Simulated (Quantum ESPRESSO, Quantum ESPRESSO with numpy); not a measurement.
# ZnO (zincite): band edges, effective masses and transport, part 5 of 6

Aim: where do the bands of ZnO (zincite) have their extrema, how heavy are electrons and holes, and what Seebeck coefficient follows?

Quantum ESPRESSO 7.5; DFT PBEsol, scalar-relativistic, plane waves, GBRV ultrasoft pseudopotentials.

So far, gap on the ground-state mesh (eV): step 2 (a first look on a coarse mesh) 0.718; step 3 (relaxing the structure) 0.722. The relaxed cell has a = 3.231, c = 5.216 Å (conventional setting).

## (7) Effective masses

The curvature is taken from levels at small steps around each extremum, in 13 directions and at two step lengths.

bands.in reads:

```
 &control
  verbosity = 'high'
    calculation='bands',
    prefix='x',
    outdir='./tmp',
    pseudo_dir='./pseudo',
 /
 &system
  nbnd = 36
    ibrav=0,
    nat=4,
    ntyp=2,
    ecutwfc=45.0,
    ecutrho=270.0,
    occupations='fixed',
 /
 &electrons
  diago_full_acc = .true.
  diago_thr_init = 1.0d-9
    conv_thr=1.0d-12,
    mixing_beta=0.7,
    electron_maxstep=100,
 /
ATOMIC_SPECIES
 Zn     65.3800  Zn.upf
 O      15.9990  O.upf
CELL_PARAMETERS angstrom
     3.230825078    0.000000000    0.000000000
    -1.615412539    2.797976593    0.000000000
     0.000000000    0.000000000    5.215962323
ATOMIC_POSITIONS crystal
 Zn     0.333333333   0.666666667   0.500050309
 Zn     0.666666667   0.333333333   0.000050309
 O      0.666666667   0.333333333   0.378959691
 O      0.333333333   0.666666667   0.878959691
K_POINTS crystal
 106
   0.000000000  0.000000000  0.000000000 1
   0.004113614 -0.002056807  0.000000000 1
   0.000000000  0.003562494  0.000000000 1
   0.000000000  0.000000000  0.006641169 1
   0.002908765  0.001064682  0.000000000 1
   0.002908765 -0.003973446  0.000000000 1
   0.002908765 -0.001454382  0.004696016 1
   0.002908765 -0.001454382 -0.004696016 1
      [... 98 more points cut here ...]
```

The run is started by

```bash
$ OMP_NUM_THREADS=1 mpirun -n 4 pw.x -nk 4 -in bands.in > bands.out
```

What it wrote:

```text
[banner, memory and clock lines left out]
Program PWSCF v.7.5

     Atomic positions and unit cell read from directory:
     ./tmp/x.save/

     Message from routine setup:
     using ibrav=0 with symmetry is DISCOURAGED, use correct ibrav instead

     G-vector sticks info

     bravais-lattice index     =            0
     lattice parameter (alat)  =       6.1054  a.u.
     unit-cell volume          =     318.1915 (a.u.)^3
     number of atoms/cell      =            4
     number of atomic types    =            2
     number of electrons       =        52.00
     number of Kohn-Sham states=           36
     kinetic-energy cutoff     =      45.0000  Ry
     charge density cutoff     =     270.0000  Ry
     Exchange-correlation= SLA  PW   PSX  PSC
                           (   1   4  10   8   0   0   0)

     celldm(1)=   6.105375  celldm(2)=   0.000000  celldm(3)=   0.000000
     celldm(4)=   0.000000  celldm(5)=   0.000000  celldm(6)=   0.000000

     crystal axes: (cart. coord. in units of alat)
               a(1) = (   1.000000   0.000000   0.000000 )
               a(2) = (  -0.500000   0.866025   0.000000 )
               a(3) = (   0.000000   0.000000   1.614437 )

     reciprocal axes: (cart. coord. in units 2 pi/alat)
               b(1) = (  1.000000  0.577350 -0.000000 )
               b(2) = (  0.000000  1.154701  0.000000 )
               b(3) = (  0.000000 -0.000000  0.619411 )

     PseudoPot. # 1 for Zn read from file:
     ./pseudo/Zn.upf
     Pseudo is Ultrasoft, Zval = 20.0
     Using radial grid of  943 points,  6 beta functions with:
                l(1) =   0
                l(2) =   0
                l(3) =   1
                l(4) =   1
                l(5) =   2
                l(6) =   2
     Q(r) pseudized with  8 coefficients,  rinner =    1.100   1.100   1.100
                                                       1.100   1.100

     PseudoPot. # 2 for O  read from file:
     ./pseudo/O.upf
     Pseudo is Ultrasoft + core correction, Zval =  6.0
     Using radial grid of  737 points,  5 beta functions with:
                l(1) =   0
                l(2) =   0
                l(3) =   1
                l(4) =   1
                l(5) =   2
     Q(r) pseudized with  8 coefficients,  rinner =    0.900   0.900   0.900
                                                       0.900   0.900

     atomic species   valence    mass     pseudopotential
     Zn               20.00    65.38000     Zn( 1.00)
     O                 6.00    15.99900     O ( 1.00)

     12 Sym. Ops. (no inversion) found ( 6 have fractional translation)

   Cartesian axes

     site n.     atom                  positions (alat units)
         1        Zn     tau(   1) = (  -0.0000000   0.5773503   0.8072995  )
         2        Zn     tau(   2) = (   0.5000000   0.2886751   0.0000812  )
         3        O      tau(   3) = (   0.5000000   0.2886751   0.6118064  )
         4        O      tau(   4) = (  -0.0000000   0.5773503   1.4190247  )

   Crystallographic axes

     site n.     atom                  positions (cryst. coord.)
         1        Zn     tau(   1) = (  0.3333333  0.6666667  0.5000503  )
         2        Zn     tau(   2) = (  0.6666667  0.3333333  0.0000503  )
         3        O      tau(   3) = (  0.6666667  0.3333333  0.3789597  )
         4        O      tau(   4) = (  0.3333333  0.6666667  0.8789597  )

     number of k points=   106
                       cart. coord. in units 2pi/alat
        k(    1) = (   0.0000000   0.0000000   0.0000000), wk =   0.0188679
        k(    2) = (   0.0041136   0.0000000   0.0000000), wk =   0.0188679
        k(    3) = (   0.0000000   0.0041136   0.0000000), wk =   0.0188679
        k(    4) = (   0.0000000   0.0000000   0.0041136), wk =   0.0188679
        k(    5) = (   0.0029088   0.0029088   0.0000000), wk =   0.0188679
        k(    6) = (   0.0029088  -0.0029088   0.0000000), wk =   0.0188679
        [...]

                       cryst. coord.
        k(    1) = (   0.0000000   0.0000000   0.0000000), wk =   0.0188679
        k(    2) = (   0.0041136  -0.0020568   0.0000000), wk =   0.0188679
        k(    3) = (   0.0000000   0.0035625   0.0000000), wk =   0.0188679
        k(    4) = (   0.0000000   0.0000000   0.0066412), wk =   0.0188679
        k(    5) = (   0.0029088   0.0010647   0.0000000), wk =   0.0188679
        k(    6) = (   0.0029088  -0.0039734   0.0000000), wk =   0.0188679
        [...]

     Dense  grid:    23787 G-vectors     FFT dimensions: (  32,  32,  54)

     Smooth grid:    12961 G-vectors     FFT dimensions: (  27,  27,  48)

     Dynamical RAM for                 wfc:       0.89 MB

     Dynamical RAM for     wfc (w. buffer):       0.89 MB

     Dynamical RAM for           str. fact:       0.73 MB

     Dynamical RAM for           local pot:       0.00 MB

     Dynamical RAM for          nlocal pot:       1.53 MB

     Dynamical RAM for                qrad:       2.64 MB

     Dynamical RAM for          rho,v,vnew:       2.35 MB

     Dynamical RAM for           G-vectors:       1.46 MB

     Dynamical RAM for          h,s,v(r/c):       0.24 MB

     Dynamical RAM for          <psi|beta>:       0.03 MB

     Dynamical RAM for                 psi:       1.78 MB

     Dynamical RAM for                hpsi:       1.78 MB

     Dynamical RAM for                spsi:       1.78 MB

     Dynamical RAM for      wfcinit/wfcrot:       1.81 MB

     Dynamical RAM for           addusdens:      17.33 MB

     Check: negative core charge=   -0.000003

     The potential is recalculated from file :
     ./tmp/x.save/charge-density

     Starting wfcs are   34 randomized atomic wfcs +    2 random wfcs

     Band Structure Calculation
     Davidson diagonalization with overlap

     Computing kpt #:     1  of    27 on this pool

     Computing kpt #:     2  of    27 on this pool

     Computing kpt #:     3  of    27 on this pool

     Computing kpt #:     4  of    27 on this pool

     Computing kpt #:     5  of    27 on this pool

     Computing kpt #:     6  of    27 on this pool

     Computing kpt #:     7  of    27 on this pool

     Computing kpt #:     8  of    27 on this pool

     Computing kpt #:     9  of    27 on this pool

     Computing kpt #:    10  of    27 on this pool

     Computing kpt #:    11  of    27 on this pool

     Computing kpt #:    12  of    27 on this pool

     Computing kpt #:    13  of    27 on this pool

     Computing kpt #:    14  of    27 on this pool

     Computing kpt #:    15  of    27 on this pool

     Computing kpt #:    16  of    27 on this pool

[...]
Computing kpt #:    20  of    27 on this pool

     Computing kpt #:    21  of    27 on this pool

     Computing kpt #:    22  of    27 on this pool

     Computing kpt #:    23  of    27 on this pool

     Computing kpt #:    24  of    27 on this pool

     Computing kpt #:    25  of    27 on this pool

     Computing kpt #:    26  of    27 on this pool

     Computing kpt #:    27  of    27 on this pool

     ethr =  1.00E-09,  avg # of iterations = 29.2

     End of band structure calculation

          k = 0.0000 0.0000 0.0000 (  1653 PWs)   bands (ev):

  -114.2927-114.2924 -68.6528 -68.6501 -68.6477 -68.6477 -68.6474 -68.6474
    -9.2556  -8.4905   3.0337   3.0378   3.0378   3.0809   3.2341   3.2341
     4.2552   4.2552   4.4720   4.4720   4.7498   8.0084   8.0084   8.7263
     8.8212   8.8212   9.5428  14.0063  16.9303  21.6926  21.6926  22.7251
    22.9692  22.9692  25.2316  26.9365

          k = 0.0041 0.0000 0.0000 (  1653 PWs)   bands (ev):

  -114.2927-114.2924 -68.6528 -68.6501 -68.6477 -68.6477 -68.6474 -68.6474
    -9.2555  -8.4905   3.0338   3.0377   3.0379   3.0809   3.2341   3.2341
     4.2552   4.2552   4.4721   4.4721   4.7498   8.0079   8.0082   8.7262
     8.8195   8.8211   9.5446  14.0069  16.9303  21.6907  21.6927  22.7254
    22.9681  22.9694  25.2317  26.9348

          k = 0.0000 0.0041 0.0000 (  1653 PWs)   bands (ev):

  -114.2927-114.2924 -68.6528 -68.6501 -68.6477 -68.6477 -68.6474 -68.6474
    -9.2555  -8.4905   3.0338   3.0377   3.0379   3.0809   3.2341   3.2341
     4.2552   4.2552   4.4721   4.4721   4.7498   8.0079   8.0082   8.7262
     8.8195   8.8211   9.5446  14.0069  16.9303  21.6907  21.6927  22.7254
    22.9681  22.9694  25.2317  26.9348

          k = 0.0000 0.0000 0.0041 (  1653 PWs)   bands (ev):

  -114.2927-114.2924 -68.6528 -68.6501 -68.6477 -68.6477 -68.6474 -68.6474
    -9.2555  -8.4906   3.0335   3.0378   3.0378   3.0808   3.2340   3.2340
     4.2552   4.2552   4.4720   4.4720   4.7504   8.0085   8.0085   8.7247
     8.8211   8.8211   9.5446  14.0059  16.9306  21.6926  21.6926  22.7232
    22.9689  22.9689  25.2324  26.9370

     [... levels at further points cut ...]
          k = 0.0089-0.0089-0.0089 (  1650 PWs)   bands (ev):

  -114.2927-114.2924 -68.6528 -68.6500 -68.6477 -68.6477 -68.6474 -68.6474
    -9.2545  -8.4906   3.0337   3.0369   3.0383   3.0811   3.2338   3.2345
     4.2551   4.2553   4.4721   4.4725   4.7522   8.0041   8.0071   8.7169
     8.8068   8.8199   9.5675  14.0099  16.9318  21.6751  21.6937  22.7198
    22.9569  22.9696  25.2367  26.9234

     XML data file, pseudopotentials, collected wavefunctions
```

The job ended after 13 s (4 MPI ranks of Arm Neoverse V2, shared host; peak memory 0.08 GiB).

This step gave:

```
gap                             : 0.7216 eV
least direct gap at the extrema : 0.7216 eV
```

Principal masses from central differences at 0.008 and 0.03 1/Å; none where several bands meet, where no mass tensor could be fitted or where the gap at the point is too small for a parabola; 0.04 and 0.08 1/Å away from Γ, extrapolated to zero step, since the plane-wave count jumps with k. Band extrema:

| band | point | k1 | k2 | k3 | valleys in the zone | degeneracy | E - E_VBM (eV) | direct gap there (eV) | m1 (m_e) | m2 (m_e) | m3 (m_e) | DOS mass of one valley (m_e) | conductivity mass (m_e) | non-parabolicity (1/eV) |
| --- | --- | --- | --- | --- | --- | --- | --- | --- | --- | --- | --- | --- | --- | --- |
| conduction | Γ | 0 | 0 | 0 | 1 | 1 | 0.7216 | 0.7216 | 0.134 | 0.134 | 0.137 | 0.135 | 0.135 | - |
| valence | Γ | 0 | 0 | 0 | 1 | 2 | 0 | 0.7216 | - | - | - | - | - | - |

Cartesian directions of the cell. Directional masses, by row:

| band | point | branch from the edge | offset from the edge (eV) | m along 100 (m_e) | m along 010 (m_e) | m along 001 (m_e) | m along 110 (m_e) | m along 101 (m_e) | m along 011 (m_e) | m along 111 (m_e) |
| --- | --- | --- | --- | --- | --- | --- | --- | --- | --- | --- |
| conduction | Γ | 1 | 0 | 0.134 | 0.134 | 0.137 | 0.134 | 0.136 | 0.136 | 0.135 |
| valence | Γ | 1 | 0 | 2.57 | 2.58 | 2.85 | 2.57 | 2.7 | 2.71 | 2.66 |
| valence | Γ | 2 | 0 | 0.148 | 0.148 | 2.85 | 0.148 | 0.283 | 0.283 | 0.218 |
| valence | Γ | 3 | 0.0949 | 2.35 | 2.35 | 0.149 | 2.35 | 0.28 | 0.28 | 0.396 |

The band alignment (eV, zero at the valence-band maximum):

|  | energy (eV) |
| --- | --- |
| conduction Γ | 0.72 |
| valence Γ | 0.00 |
| valence Γ | 0.00 |
| valence Γ | -0.10 |

The refined gap is 0.722 eV, within a few meV of the value on the ground-state mesh.

## (8) Boltzmann transport at constant relaxation time

Boltzmann transport with one relaxation time: doping only moves the chemical potential, and τ drops out of the Seebeck and Hall coefficients.

This step: DFT PBEsol, scalar-relativistic, plane waves, GBRV ultrasoft pseudopotentials (Quantum ESPRESSO with numpy post-processing).

Numbers from this step:

| Quantity | Value |
| --- | --- |
| hole density-of-states mass at 300 K | 2.98 m_e, all valleys |
| electron density-of-states mass at 300 K | 0.153 m_e, all valleys; rough where light |
| gap used | 0.7216 eV |

[end of part 5 of 6]

[Launcher and loader lines and one remark on files are left out of these logs.]

[Logs are printed without paths, hosts, clocks, repeated set-up lines and the standing remarks that a program may print on its own settings, such as how far it seeks lower states.]

[Hosts, paths, dates, database ids (printed as entryN), source tags and the programs' standing remarks are cut or masked in the printed files.]
